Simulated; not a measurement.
# LiMgN (Pnma): a band-gap study from LDA to G0W0 at the band limit, part 2 of 2

Aim: a best estimate of the quasiparticle gap of LiMgN (Pnma), with each correction and its cost laid out.

Density functionals, hybrids, G0W0, plane waves, PAW. Known limits of the many-body steps: not at the basis limit; coarse k mesh.

So far. Step 9 (G0W0@LDA, 2×4×2 mesh, 320 empty bands, screening to 108 …): Against the run with 2×4×4 mesh, 320 empty bands, screening to 108 eV, the gap moves by −0.04 eV. Step 10 (G0W0@HSE06, 2×4×4 mesh, 690 empty bands, screening to …): Against the run with 2×4×4 mesh, 690 empty bands, screening to 180 eV on LDA, the gap moves by +0.53 eV, while the start moved by +1.11 eV.

In doubt: masses and optical values from hybrid runs of this build are listed as unsure (steps 10, 13), which bears on the screening that GW takes from such a start.

### Step 11. G0W0@LDA, 2×4×4 mesh, 690 empty bands, screening to 180 eV, plasmon pole

A plasmon pole stands in for the full frequency dependence of the screening; this run shows what that costs in accuracy.

This step: G0W0 on LDA, plane waves, PAW.

input.yaml

```yaml
crystal:
  lattice:
    - [7.1586, 0.0, 0.0]
    - [0.0, 3.50691, 0.0]
    - [0.0, 0.0, 5.01424]
  atoms:
    - { symbol: Li, position: [0.0948, 0.25, 0.5281] }
    - { symbol: Li, position: [0.4052, 0.75, 0.0281] }
    - { symbol: Li, position: [0.5948, 0.25, 0.9719] }
    - { symbol: Li, position: [0.9052, 0.75, 0.4719] }
    - { symbol: Mg, position: [0.1442, 0.25, 0.0203] }
    - { symbol: Mg, position: [0.3558, 0.75, 0.5203] }
    - { symbol: Mg, position: [0.6442, 0.25, 0.4797] }
    - { symbol: Mg, position: [0.8558, 0.75, 0.9797] }
    - { symbol: "N", position: [0.3792, 0.25, 0.269] }
    - { symbol: "N", position: [0.1208, 0.75, 0.769] }
    - { symbol: "N", position: [0.8792, 0.25, 0.231] }
    - { symbol: "N", position: [0.6208, 0.75, 0.731] }
kpoints:
  mp_grid: { grid: [2, 4, 4] }
hamiltonian:
  xc: lda
scf:
  occupations: { method: fixed }
gw:
  n_empty_bands: 690
  ecut_chi: 180.0
  qp_bands: [v4, c4]
  qp_kpoints: band_edges
  screening: { model: godby_needs }
```

Command:

```sh
$ dft run input.yaml --threads 3 --pin off --max-ram 92160MiB --backend cuda --events-out ev --progress --plain --runs-dir out --devices 1 --max-vram 13GiB
```

The job ended after 90 s (1 × NVIDIA H100 80GB HBM3 (shared by 6 runs) with 3 threads of AMD EPYC 7R13 (Zen 3), shared host; peak memory 4.1 GiB; 3.2 min of CPU time).

Numbers from this step:

```yaml
bands_summed: 726
plasmon_pole_fit_frequency: 28.08 eV
rpa_eps_infinity_on_this_mesh_eigenvalues: 4.832, 5.037, 5.364
plane_waves_in_the_screening_matrix: 699
g0w0_gap_on_the_mesh: 3.465 eV
k_of_the_valence_top: 0, 0, 0
k_of_the_conduction_bottom: 0, 0, 0
starting_gap_on_the_mesh: 2.341 eV
least_direct_g0w0_gap_on_the_computed_points: 3.465 eV
```

Against the run with 2×4×4 mesh, 690 empty bands, screening to 180 eV, the gap moves by −0.08 eV.

### Step 12. G0W0@LDA, 2×4×4 mesh, 1023 empty bands, screening to 234 eV, hard PAW files

Other atomic data (hard PAW) test the pseudisation: the cutoff goes from 420 to 870 eV, with the same valence electrons. Bands and screening cutoff change too, so the step is no clean test of the files.

input.yaml: that of step 11 with these lines changed.

```diff
@@ -22,2 +22,3 @@
   xc: lda
+  pseudopotentials: { kind: paw, source: dft }
 scf:
@@ -25,6 +26,6 @@
 gw:
-  n_empty_bands: 690
-  ecut_chi: 180.0
+  n_empty_bands: 1023
+  ecut_chi: 234.0
   qp_bands: [v4, c4]
   qp_kpoints: band_edges
-  screening: { model: godby_needs }
+  screening: { model: contour_deformation }
```

Elapsed: 2.6 min, on 1 × NVIDIA H100 80GB HBM3 (shared by 6 runs) with 3 threads; peak memory 6.3 GiB; 5.1 min of CPU time.

Numbers from this step:

| Item | Value |
| --- | --- |
| bands summed | 1059 |
| RPA ε∞ on this mesh (eigenvalues) | 4.830, 5.035, 5.360 |
| plane waves in the screening matrix | 1025 |
| G0W0 gap on the mesh | 3.640 eV |
| k of the valence top | 0, 0, 0 |
| k of the conduction bottom | 0, 0, 0 |
| starting gap on the mesh | 2.339 eV |
| least direct G0W0 gap on the computed points | 3.640 eV |

Against the run with 2×4×4 mesh, 690 empty bands, screening to 180 eV, the gap moves by +0.09 eV.

### Step 13. G0W0@PBE0, 2×4×4 mesh, 690 empty bands, screening to 180 eV

This step: G0W0 on PBE0, plane waves, PAW.

input.yaml: that of step 12 with these lines changed.

```diff
@@ -21,4 +21,3 @@
 hamiltonian:
-  xc: lda
-  pseudopotentials: { kind: paw, source: dft }
+  xc: pbe0
 scf:
@@ -26,4 +25,4 @@
 gw:
-  n_empty_bands: 1023
-  ecut_chi: 234.0
+  n_empty_bands: 690
+  ecut_chi: 180.0
   qp_bands: [v4, c4]
```

It took 2.3 min on 1 × NVIDIA H100 80GB HBM3 (shared by 6 runs) with 3 threads; peak memory 3.1 GiB.

This step gave:

* bands summed: 726
* RPA ε∞ on this mesh (eigenvalues): 3.559, 3.629, 3.798
* plane waves in the screening matrix: 699
* G0W0 gap on the mesh: 4.312 eV
* k of the valence top: 0, 0, 0
* k of the conduction bottom: 0, 0, 0
* starting gap on the mesh: 4.146 eV
* least direct G0W0 gap on the computed points: 4.312 eV

Against the run with 2×4×4 mesh, 690 empty bands, screening to 180 eV on HSE06, the gap moves by +0.23 eV, while the start moved by +0.70 eV.

### Step 14. The ladder

Times are wall times on 1 × NVIDIA H100 80GB HBM3 (shared by 6 runs) with 3 threads of AMD EPYC 7R13 (Zen 3), shared host, good to a factor of about two. G0W0 rows are gaps on the mesh, lowered by the amount that the mesh misses the start's edges, a rough step that assumes the same correction there.

```tsv
level	gap (eV)	least direct gap (eV)	time
LDA	2.35	2.35	7.9 s
HSE06	3.45	3.45	29 s
PBE0	4.15	4.15	30 s
G0W0@LDA (113 empty bands)	3.07	-	18 s
G0W0@LDA (320 empty bands)	3.35	-	21 s
G0W0@LDA (690 empty bands)	3.55	-	75 s
G0W0@LDA (320 empty bands, 2×4×2)	3.30	-	14 s
G0W0@HSE06 (690 empty bands)	4.08	-	2.3 min
G0W0@LDA (690 empty bands, plasmon pole)	3.46	-	90 s
G0W0@LDA (1023 empty bands, hard PAW)	3.64	-	2.6 min
G0W0@PBE0 (690 empty bands)	4.31	-	2.3 min
```

### Step 15. Adding up the best estimate

```tsv
term	eV	running total (eV)
G0W0 on the mesh, top rung	3.547	3.547
to the limit, by a line in one over the bands through the two top rungs	+0.193	3.739
```

Changes that are not added in, each against a run with equal bands and cutoff:

```tsv
change	eV
the coarser 2×4×2 mesh (change of the correction alone)	−0.04
start HSE06	+0.53
plasmon pole in place of full frequency	−0.08
start PBE0	+0.76
```

### Step 16. Results

| Quantity | Value |
| --- | --- |
| LDA gap | 2.35 eV, direct |
| HSE06 | 3.45 eV |
| PBE0 | 4.15 eV |
| G0W0, top rung on the mesh | 3.55 eV |
| best estimate, G0W0@LDA | 3.74 eV |
| GW settings of the top rung | 2×4×4 mesh, 690 empty bands, screening to 180 eV |
| known limits | one-shot GW, static lattice; coarse k mesh |

What this shows: The best estimate for G0W0@LDA is 3.74 eV, direct on the mesh, against 2.35 eV at the start. The pair of rungs below gives a limit −0.19 eV away. On hard PAW files with 1059 bands the gap on the mesh is 3.64 eV, against a limit of 3.74 eV on default PAW files; that run is itself short of its own limit, so the pair doesn't isolate the files. Of the changes left open the largest, +0.76 eV, comes from starting at PBE0. Among the functionals HSE06 comes nearest: −0.29 eV from the estimate. That ranking leans on the start chosen for G0W0. The RPA ε∞ on the GW mesh averages 5.1 against 5.0 from perturbation theory, which takes a denser mesh of its own and holds the xc response as well. All runs took 13 min, 86 % of it in G0W0. The 2×4×4 mesh is coarse for this cell (its supercell is 14 Å along the shortest edge). The RPA ε∞ on it, from the LDA start, is 4.83, 5.04 and 5.36; such meshes misread the long-range screening, most where the gap is narrow.

[Paths, hosts, dates, memory and timing lines, banners, echoed tables and standing remarks are left out of the program output.]

[Logs are printed without paths, hosts, clocks, repeated set-up lines and the standing remarks that a program may print on its own settings, such as how far it seeks lower states.]

[Runs of the session that timed out or met a known fault of the program may be left out.]

[Cells called generated may have been cut or substituted from an entry of the Crystallography Open Database or the Materials Project.]

[Hosts, paths, dates, database ids (printed as entryN), source tags and the programs' standing remarks are cut or masked in the printed files.]
